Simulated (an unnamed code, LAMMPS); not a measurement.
## Glassy NaFeSi2O6 (120 atoms) in motion

How do the atoms of glassy NaFeSi2O6 (120 atoms) move, and what local order do they keep?

Program: the unnamed code. Level of theory: Kohn-Sham DFT, PBE, PAW (set soft_2), plane waves. Results are calculated unless marked as measured.

This is a report of a sequence of runs, with most program output left out.

**1. Set-up**

The cell holds 120 atoms: 12 Fe, 12 Na, 72 O and 24 Si. Its edges and angles: a = 11.856 Å, b = 11.856 Å, c = 11.856 Å, α = 90.0°, β = 90.0°, γ = 90.0°. 120 atoms (12 Fe, 12 Na, 72 O, 24 Si) placed at random at 2.76 g/cm³, melted at 4500 K for 20 ps at fixed volume with the Morse and Coulomb pair potential with partial charges (Pedone, Malavasi, Menziani, Cormack and Segre, J. Phys. Chem. B 110, 11780 (2006)). Quenched from 4500 K to 300 K at 10 K/ps and fixed volume, held 5 ps.

Limits known from the start: The quench rate of 10 K/ps is many orders above laboratory rates, so the cell is likely richer in defects and strain than a real sample. The starting topology of bonds comes from the classical model. Without a Hubbard term or exact exchange, open shells on Fe are likely too delocalised. The Brillouin zone is sampled at Γ only, in a cell whose shortest periodic width is 12 Å.

**2. How the cell was made**

A classical potential supplies the starting structure, since it reaches far longer times than DFT.

This step: classical MD, Morse and Coulomb pair potential with partial charges (Pedone, Malavasi, Menziani, Cormack and Segre, J. Phys. Chem. B 110, 11780 (2006)) (LAMMPS 22 Jul 2025 - Update 4).

Contents of in.lmp:

```
# melt-quench of Fe12Na12O72Si24
units metal
atom_style charge
boundary p p p
region box block 0 11.8563 0 11.8563 0 11.8563
create_box 4 box
mass 1 55.8450   # Fe
mass 2 22.9898   # Na
mass 3 15.9990   # O
mass 4 28.0850   # Si
create_atoms 1 random 12 710683 NULL overlap 1.5 maxtry 2000
create_atoms 2 random 12 710690 NULL overlap 1.5 maxtry 2000
create_atoms 3 random 72 710697 NULL overlap 1.5 maxtry 2000
create_atoms 4 random 24 710704 NULL overlap 1.5 maxtry 2000
pair_style hybrid/overlay pedone 5.5 coul/long 8.0
pair_coeff * * coul/long
pair_coeff 1 3 pedone 0.418981 1.620376 2.382183 2   # Fe-O
pair_coeff 2 3 pedone 0.023363 1.763867 3.006315 5   # Na-O
pair_coeff 3 3 pedone 0.042395 1.379316 3.618701 22   # O-O
pair_coeff 3 4 pedone 0.340554 2.006700 2.100000 1   # Si-O
set type 1 charge 1.8
set type 2 charge 0.6
set type 3 charge -1.2
set type 4 charge 2.4
kspace_style pppm 1.0e-4
neigh_modify delay 0 every 1 check yes
thermo_style custom step time temp pe press density
thermo_modify norm yes
timestep 0.002
thermo 100
min_style cg
minimize 1e-4 1e-4 200 2000
reset_timestep 0
velocity all create 4500 710684 mom yes dist gaussian
# [... 11 lines left out ...]
fix md all nvt temp 4500 300 0.2
run 210000 post no
unfix md
thermo 1250
fix md all nvt temp 300 300 0.2
run 2500 post no
unfix md
write_dump all custom glass.dump id type xs ys zs modify sort id
```

The run is started by

```sh
> lmp -in in.lmp -log none -nocite
```

**3. Single point at the start**

The forces at the start show how far the geometry lies from a minimum of this functional.

Contents of input.yaml:

```yaml
crystal:
  lattice:
    - [11.8563, 0.0, 0.0]
    - [0.0, 11.8563, 0.0]
    - [0.0, 0.0, 11.8563]
  atoms:
    - { symbol: Fe, position: [0.13134, 0.2129, 0.24724], spin: 5.0 }
    - { symbol: Fe, position: [0.38634, 0.27451, 0.33348], spin: -5.0 }
    - { symbol: Fe, position: [0.36624, 0.13888, 0.9202], spin: 5.0 }
    - { symbol: Fe, position: [0.20274, 0.76473, 0.12602], spin: -5.0 }
    - { symbol: Fe, position: [0.09085, 0.03778, 0.0641], spin: -5.0 }
    - { symbol: Fe, position: [0.20071, 0.17589, 0.7287], spin: 5.0 }
    - { symbol: Fe, position: [0.89634, 0.86557, 0.18577], spin: 5.0 }
    - { symbol: Fe, position: [0.64461, 0.84054, 0.85031], spin: -5.0 }
    - { symbol: Fe, position: [0.40476, 0.89859, 0.97884], spin: -5.0 }
    - { symbol: Fe, position: [0.61342, 0.11923, 0.29117], spin: -5.0 }
    - { symbol: Fe, position: [0.55453, 0.63196, 0.48892], spin: 5.0 }
    - { symbol: Fe, position: [0.57301, 0.89234, 0.1715], spin: -5.0 }
    - { symbol: Na, position: [0.86225, 0.17732, 0.113] }
    - { symbol: Na, position: [0.74454, 0.8808, 0.45003] }
    - { symbol: Na, position: [0.2804, 0.52759, 0.2972] }
    - { symbol: Na, position: [0.91306, 0.93687, 0.91631] }
    - { symbol: Na, position: [0.05557, 0.37599, 0.72479] }
    - { symbol: Na, position: [0.75489, 0.67873, 0.64666] }
    - { symbol: Na, position: [0.10554, 0.93819, 0.35018] }
    - { symbol: Na, position: [0.80843, 0.41669, 0.78442] }
    - { symbol: Na, position: [0.54578, 0.48756, 0.7136] }
    - { symbol: Na, position: [0.15436, 0.11151, 0.49956] }
    - { symbol: Na, position: [0.16189, 0.7854, 0.58152] }
    - { symbol: Na, position: [0.10503, 0.50726, 0.10895] }
    - { symbol: O, position: [0.6615, 0.22072, 0.01591] }
    - { symbol: O, position: [0.21272, 0.21236, 0.88814] }
    - { symbol: O, position: [0.15445, 0.44841, 0.46342] }
    - { symbol: O, position: [0.14987, 0.81644, 0.83384] }
    - { symbol: O, position: [0.55486, 0.27407, 0.36678] }
    - { symbol: O, position: [0.78387, 0.59968, 0.99325] }
    - { symbol: O, position: [0.83231, 0.1118, 0.7232] }
    - { symbol: O, position: [0.24025, 0.21815, 0.36629] }
    - { symbol: O, position: [0.62153, 0.04941, 0.13733] }
    - { symbol: O, position: [0.29286, 0.73015, 0.25439] }
    - { symbol: O, position: [0.64465, 0.43258, 0.06777] }
    - { symbol: O, position: [0.53856, 0.28286, 0.58395] }
    - { symbol: O, position: [0.36963, 0.74298, 0.99773] }
    - { symbol: O, position: [0.40908, 0.93894, 0.15119] }
    - { symbol: O, position: [0.41982, 0.67354, 0.42443] }
    - { symbol: O, position: [0.38125, 0.88354, 0.4003] }
    - { symbol: O, position: [0.57817, 0.47689, 0.47163] }
    - { symbol: O, position: [0.05347, 0.76589, 0.21437] }
    - { symbol: O, position: [0.80896, 0.51034, 0.60115] }
    - { symbol: O, position: [0.69693, 0.92916, 0.72388] }
    - { symbol: O, position: [0.04228, 0.57572, 0.314] }
    - { symbol: O, position: [0.09051, 0.02205, 0.89972] }
    - { symbol: O, position: [0.30683, 0.98067, 0.89082] }
    - { symbol: O, position: [0.99593, 0.15893, 0.32684] }
    - { symbol: O, position: [0.30627, 0.50669, 0.64248] }
    - { symbol: O, position: [0.51426, 0.77013, 0.25972] }
    - { symbol: O, position: [0.41794, 0.11744, 0.26561] }
    - { symbol: O, position: [0.6012, 0.11925, 0.70298] }
    - { symbol: O, position: [0.20058, 0.00426, 0.70802] }
    - { symbol: O, position: [0.88996, 0.30558, 0.62316] }
    - { symbol: O, position: [0.89395, 0.96006, 0.33502] }
    - { symbol: O, position: [0.36565, 0.38102, 0.46664] }
    - { symbol: O, position: [0.44748, 0.08369, 0.54239] }
    - { symbol: O, position: [0.94198, 0.42223, 0.43904] }
    - { symbol: O, position: [0.2347, 0.3642, 0.03221] }
    - { symbol: O, position: [0.37799, 0.5218, 0.05254] }
    - { symbol: O, position: [0.7721, 0.76267, 0.8672] }
    - { symbol: O, position: [0.5021, 0.07719, 0.94775] }
    - { symbol: O, position: [0.57845, 0.99058, 0.39491] }
    - { symbol: O, position: [0.94775, 0.0026, 0.10757] }
    - { symbol: O, position: [0.77308, 0.12826, 0.30365] }
    - { symbol: O, position: [0.67581, 0.69868, 0.40475] }
    - { symbol: O, position: [0.095, 0.20397, 0.09153] }
    - { symbol: O, position: [0.49338, 0.879, 0.58162] }
    - { symbol: O, position: [0.61715, 0.36998, 0.85657] }
    - { symbol: O, position: [0.49203, 0.82795, 0.80166] }
    - { symbol: O, position: [0.9729, 0.68252, 0.8729] }
    - { symbol: O, position: [0.55396, 0.68293, 0.63473] }
    - { symbol: O, position: [0.0882, 0.37384, 0.26834] }
    - { symbol: O, position: [0.04547, 0.35069, 0.92784] }
    - { symbol: O, position: [0.88667, 0.78404, 0.04806] }
    - { symbol: O, position: [0.22695, 0.30681, 0.62683] }
    - { symbol: O, position: [0.73598, 0.3343, 0.48413] }
    - { symbol: O, position: [0.20266, 0.05373, 0.23065] }
    [... 36 atom lines left out ...]
    - { symbol: Si, position: [0.59379, 0.34626, 0.47365] }
    - { symbol: Si, position: [0.26565, 0.4083, 0.54503] }
    - { symbol: Si, position: [0.66978, 0.56414, 0.06739] }
    - { symbol: Si, position: [0.00557, 0.70326, 0.32542] }
    - { symbol: Si, position: [0.39764, 0.76636, 0.32792] }
    - { symbol: Si, position: [0.91565, 0.1735, 0.62873] }
magnetization:
  spin_polarized: true
kpoints:
  mp_grid: { grid: [1, 1, 1] }
hamiltonian:
  xc: pbe
scf:
  occupations: { method: gaussian, width: 0.025 }
  lower_state_search: "off"
output:
  forces: true
  stress: true
```

The run is started by

```sh
> dft run input.yaml --threads 16 --pin off --max-ram 31232MiB --backend cpu --events-out ev --progress --plain --runs-dir out
```

Wall time 50 s (16 threads of Arm Neoverse V2, shared host); peak memory 4.6 GiB.

The run gave:

```yaml
free_energy: -127789.8399 eV
free_energy_per_atom: -1064.9153 eV/atom
scf_cycles: 43
pressure: 2.967 GPa
r_m_s_force_component: 1.273 eV/Å
longest_force: 5.255 eV/Å
fermi_energy: 4.836 eV
total_moment: -9.809 μB
absolute_moment: 56.24 μB
```

The r.m.s. force component of 1.3 eV/Å and the pressure of 3.0 GPa set the starting point.

Length of the force by element:

| element | coordination | atoms | mean length of the force (eV/Å) | spread | least | most |
| --- | --- | --- | --- | --- | --- | --- |
| Fe | all | 12 | 1.53 | 0.639 | 0.612 | 2.75 |
| Na | all | 12 | 0.513 | 0.252 | 0.166 | 1.05 |
| O | all | 72 | 1.97 | 1.03 | 0.319 | 5.26 |
| Si | all | 24 | 2.64 | 0.994 | 1.18 | 4.66 |

**4. Dynamics at 900 K**

Without a thermostat the total energy must stay constant, which tests forces and time step. The time step is 1.0 fs.

Changes to input.yaml since step 3:

```diff
@@ -19 +19,8 @@
   stress: true
+md:
+  timestep: 1.0
+  n_steps: 110
+  ensemble: nve
+  temperature: 900
+  initial_velocities: maxwell_boltzmann
+  seed: 8642
```

It took 54 min on 16 threads; peak memory 5 GiB; 14 h of CPU time.

The program notes that the SCF threshold is loose for the stress and it switched symmetry off.

The trajectory, sampled:

| time (fs) | T (K) | potential (meV/atom) | conserved (meV/atom) |
| --- | --- | --- | --- |
| 0.0 | 900 | 0.0 | 0.00 |
| 7.0 | 913 | -1.7 | -0.05 |
| 15.0 | 727 | 22.2 | 0.05 |
| 22.0 | 698 | 25.9 | 0.01 |
| 29.0 | 663 | 30.4 | 0.04 |
| 37.0 | 737 | 21.0 | 0.01 |
| 44.0 | 768 | 16.9 | 0.00 |
| 51.0 | 710 | 24.5 | 0.04 |
| 59.0 | 749 | 19.4 | 0.02 |
| 66.0 | 766 | 17.2 | 0.00 |
| 73.0 | 801 | 12.6 | 0.02 |
| 81.0 | 866 | 4.4 | -0.02 |
| 88.0 | 783 | 15.1 | 0.03 |
| 95.0 | 769 | 16.8 | 0.01 |
| 103.0 | 797 | 13.2 | 0.00 |
| 110.0 | 795 | 13.5 | 0.02 |

Mean square displacement from the first frame to the last: Fe 0.12 Å², Na 0.43 Å², O 0.15 Å², Si 0.092 Å².

Mean square displacement against time lag:

```
time lag (fs)  Fe (Å²)  Na (Å²)   O (Å²)  Si (Å²)
          1.0   3.6e-5   8.1e-5   1.2e-4   6.9e-5
          3.0   3.2e-4   7.3e-4  0.00106   6.1e-4
          5.0   8.8e-4  0.00201  0.00290  0.00167
         10.0  0.00345  0.00793   0.0108  0.00614
         12.0  0.00491   0.0113   0.0149  0.00842
         14.0  0.00660   0.0153   0.0194   0.0109
         16.0  0.00850   0.0198   0.0241   0.0134
         19.0   0.0117   0.0275   0.0313   0.0171
         23.0   0.0165   0.0393   0.0409   0.0218
         25.0   0.0192   0.0458   0.0456   0.0240
         28.0   0.0233   0.0562   0.0525   0.0271
         30.0   0.0263   0.0635   0.0571   0.0291
         32.0   0.0292   0.0712   0.0616   0.0309
         37.0   0.0370   0.0913   0.0728   0.0354
         39.0   0.0402   0.0997   0.0771   0.0372
         41.0   0.0435    0.108   0.0814   0.0389
         43.0   0.0467    0.117   0.0855   0.0407
         46.0   0.0517    0.130   0.0913   0.0433
         50.0   0.0583    0.148   0.0982   0.0466
         52.0   0.0616    0.158    0.101   0.0482
         55.0   0.0665    0.171    0.105   0.0505
```

Over the second half of 110 fs the temperature averages 790 K with swings of 36 K r.m.s. The conserved energy stays within 0.11 meV/atom, peak to peak. From first frame to last Na has the largest mean square displacement, 0.43 Å² at the end; the farthest move is 0.95 Å. The count of bonds goes from 208 in the first frame to 205 in the last, by one set of cutoffs: 13 pairs passed out of them and 10 came within. The run spans 0.11 ps, too short for its means to be equilibrium values.

**5. Structure statistics late in the run**

The g(r) is a mean over the second half; what follows it is taken at the last frame.

Bonds before and after, by the cutoffs listed below:

```
pair  bonds before  bonds after  mean before (Å)  mean after (Å)  spread before (Å)  spread after (Å)
O-Si            96           96            1.624           1.656              0.057             0.065
O-Fe            62           59            2.043           2.018              0.191             0.154
O-Na            50           50            2.562           2.544              0.201             0.221
```

Density 2.76 g/cm³, 13.89 Å³ an atom.

Mean of 15 frames. Pair distribution functions g(r), in bins of 0.2 Å:

| r (Å) | total | O-O | O-Si | O-Fe | O-Na | Si-Si | Si-Fe |
| --- | --- | --- | --- | --- | --- | --- | --- |
| 1.40 | 0.01 | 0.00 | 0.05 | 0.00 | 0.00 | 0.00 | 0.00 |
| 1.60 | 2.52 | 0.00 | 10.43 | 0.11 | 0.00 | 0.00 | 0.00 |
| 1.80 | 1.13 | 0.00 | 2.96 | 3.50 | 0.00 | 0.00 | 0.00 |
| 2.00 | 0.68 | 0.00 | 0.02 | 5.39 | 0.25 | 0.00 | 0.00 |
| 2.20 | 0.36 | 0.00 | 0.00 | 1.66 | 1.34 | 0.00 | 0.00 |
| 2.40 | 0.51 | 0.45 | 0.00 | 0.73 | 2.13 | 0.00 | 0.00 |
| 2.60 | 1.27 | 2.94 | 0.09 | 0.08 | 1.34 | 0.00 | 0.18 |
| 2.80 | 1.30 | 3.03 | 0.10 | 0.12 | 0.98 | 0.21 | 0.26 |
| 3.00 | 0.82 | 1.02 | 0.16 | 0.27 | 0.89 | 2.39 | 1.14 |
| 3.20 | 1.06 | 0.95 | 0.44 | 0.39 | 0.95 | 3.60 | 3.86 |
| 3.40 | 0.98 | 0.69 | 0.79 | 0.96 | 1.00 | 0.43 | 3.88 |
| 3.60 | 0.97 | 0.61 | 1.24 | 1.40 | 0.78 | 0.18 | 0.95 |
| 3.80 | 0.97 | 0.77 | 1.21 | 1.31 | 0.83 | 0.21 | 0.65 |
| 4.00 | 1.01 | 0.72 | 1.46 | 1.18 | 1.05 | 0.57 | 0.62 |
| 4.20 | 1.12 | 0.69 | 1.96 | 1.16 | 1.02 | 0.87 | 1.16 |
| 4.40 | 1.08 | 0.77 | 1.51 | 1.69 | 1.01 | 0.83 | 0.53 |
| 4.60 | 1.02 | 0.94 | 0.81 | 1.54 | 1.20 | 1.13 | 1.05 |
| 4.80 | 1.05 | 1.23 | 0.71 | 1.24 | 1.25 | 0.91 | 0.64 |
| 5.00 | 1.02 | 1.37 | 0.72 | 0.72 | 1.01 | 1.43 | 0.76 |
| 5.20 | 1.04 | 1.36 | 0.71 | 0.74 | 1.08 | 1.08 | 1.17 |
| 5.40 | 0.99 | 1.12 | 0.80 | 0.86 | 1.19 | 0.92 | 0.96 |
| 5.60 | 0.92 | 1.04 | 0.96 | 0.69 | 0.87 | 1.08 | 0.53 |
| 5.80 | 0.87 | 0.93 | 0.77 | 0.67 | 0.88 | 1.07 | 1.23 |

Bonds by pair of elements; cutoffs follow the first minimum of g(r), held within bounds set by covalent radii, and pairs that aren't listed don't count as bonded:

```
pair A-B  cutoff (Å)  bonds  mean length (Å)  spread (Å)  shortest (Å)  B about A  A about B
    O-Si        2.16     96             1.66       0.065          1.54       1.33          4
    O-Fe        2.62     59             2.02       0.154          1.75      0.819       4.92
    O-Na        2.93     50             2.54       0.221          2.02      0.694       4.17
```

How many atoms have how many bonded neighbours:

```
element  mean   2   3   4  5  6
     Fe  4.92   0   0   2  9  1
     Na  4.17   1   1   6  3  1
      O  2.85  22  39  11  0  0
     Si     4   0   0  24  0  0
```

Bond angles, per cent of each kind in bins of 5°:

```
angle (°)  O-Si-O  O-Fe-O  O-Na-O  Na-O-Si  Fe-O-Si
    55–60     0.0     0.0    10.6      0.0      0.0
    60–65     0.0     0.9     5.9      0.0      0.0
    65–70     0.0     0.0     2.4      0.0      0.0
    70–75     0.0     3.4     5.9      0.0      0.0
    75–80     0.0     9.4     3.5      3.4      0.0
    80–85     0.0     3.4     4.7      5.1      2.0
    85–90     0.0    11.1     5.9     10.2      0.0
    90–95     4.2     8.6     3.5      8.5      0.0
   95–100     6.2    16.2     7.1      8.5      0.0
  100–105    19.4     8.6     5.9      8.5      3.9
  105–110    25.7     7.7     5.9     15.3      2.0
  110–115    18.1     6.0     2.4     10.2     11.8
  115–120    17.4     4.3     9.4      5.1      7.8
  120–125     6.2     1.7     8.2      8.5     15.7
  125–130     2.8     0.9     3.5      5.1     17.6
  130–135     0.0     2.6     5.9      3.4      7.8
  135–140     0.0     0.9     4.7      5.1      7.8
  140–145     0.0     3.4     0.0      0.0      9.8
  145–150     0.0     0.9     1.2      3.4      0.0
  150–155     0.0     0.0     1.2      0.0      5.9
  155–160     0.0     2.6     2.4      0.0      3.9
  160–165     0.0     2.6     0.0      0.0      0.0
  165–170     0.0     1.7     0.0      0.0      3.9
  170–175     0.0     3.4     0.0      0.0      0.0
```

Bond angles (no mean is given where the spread exceeds 20°):

| angle | count | mean (°) | spread (°) |
| --- | --- | --- | --- |
| O-Si-O | 144 | 109 | 7.6 |
| O-Fe-O | 117 | - | - |
| O-Na-O | 85 | - | - |
| Na-O-Si | 59 | 108 | 17.3 |
| Fe-O-Si | 51 | 129 | 16.3 |

Oxygen atoms by the number of network formers (Si, P, Ge, B, Al, As, Ga) bound to them:

```csv
network formers bound to O,O atoms,per cent
0,4,5.6
1,40,55.6
2,28,38.9
```

Network units: each former by its oxygen neighbours and how many of them bridge to another former:

| former | O neighbours | bridging O | atoms |
| --- | --- | --- | --- |
| Si | 4 | 0 | 1 |
| Si | 4 | 1 | 4 |
| Si | 4 | 2 | 7 |
| Si | 4 | 3 | 10 |
| Si | 4 | 4 | 2 |

Bond length by coordination (bonds to H left out):

| element | coordination | atoms | mean bond length (Å) |
| --- | --- | --- | --- |
| Fe | 4 | 2 | 1.93 |
| Fe | 5 | 9 | 2.02 |
| Fe | 6 | 1 | 2.08 |
| Na | 2 | 1 | 2.85 |
| Na | 3 | 1 | 2.29 |
| Na | 4 | 6 | 2.54 |
| Na | 5 | 3 | 2.59 |
| Na | 6 | 1 | 2.49 |
| O | 2 | 22 | 1.71 |
| O | 3 | 39 | 2.00 |
| O | 4 | 11 | 2.19 |

Rings of the network by King's shortest-path rule, up to 12 atoms, one path for each pair of neighbours; H, halogens, alkali and alkaline-earth atoms are left out, and the last column divides by all other atoms, bonded or not:

| ring size (atoms) | rings | per network atom |
| --- | --- | --- |
| 4 | 7 | 0.065 |
| 6 | 14 | 0.13 |
| 8 | 32 | 0.296 |
| 10 | 28 | 0.259 |
| 12 | 25 | 0.231 |

For some of the pairs, g(r) has its first main peak near 2.7 Å (O-O), 1.6 Å (O-Si), 1.9 Å (O-Fe), 2.4 Å (O-Na), 3.1 Å (Si-Si) and 3.3 Å (Si-Fe). With the cutoffs above, 75 % of Fe atoms have 5, 50 % of Na atoms have 4, 54 % of O atoms have 3 and all Si atoms have 4 bonded neighbours. The O-Si-O angle averages 109° with a spread of 8°. Counting bonds to Si alone, not to Fe, 39 % of the oxygens join two of these atoms and 56 % one; 6 % join none. The commonest Si unit has 4 oxygens, 3 of them shared with other formers (10 of 24 atoms). Rings of 8 atoms are the most common (30 % of those counted); sizes run from 4 to 12, where the search stops.

(Continued in part 2 of 2.)

[Logs are printed without paths, hosts, clocks, repeated set-up lines and the standing remarks that a program may print on its own settings, such as how far it seeks lower states.]

[Hosts, paths, dates, database ids (printed as entryN), source tags and the programs' standing remarks are cut or masked in the printed files.]
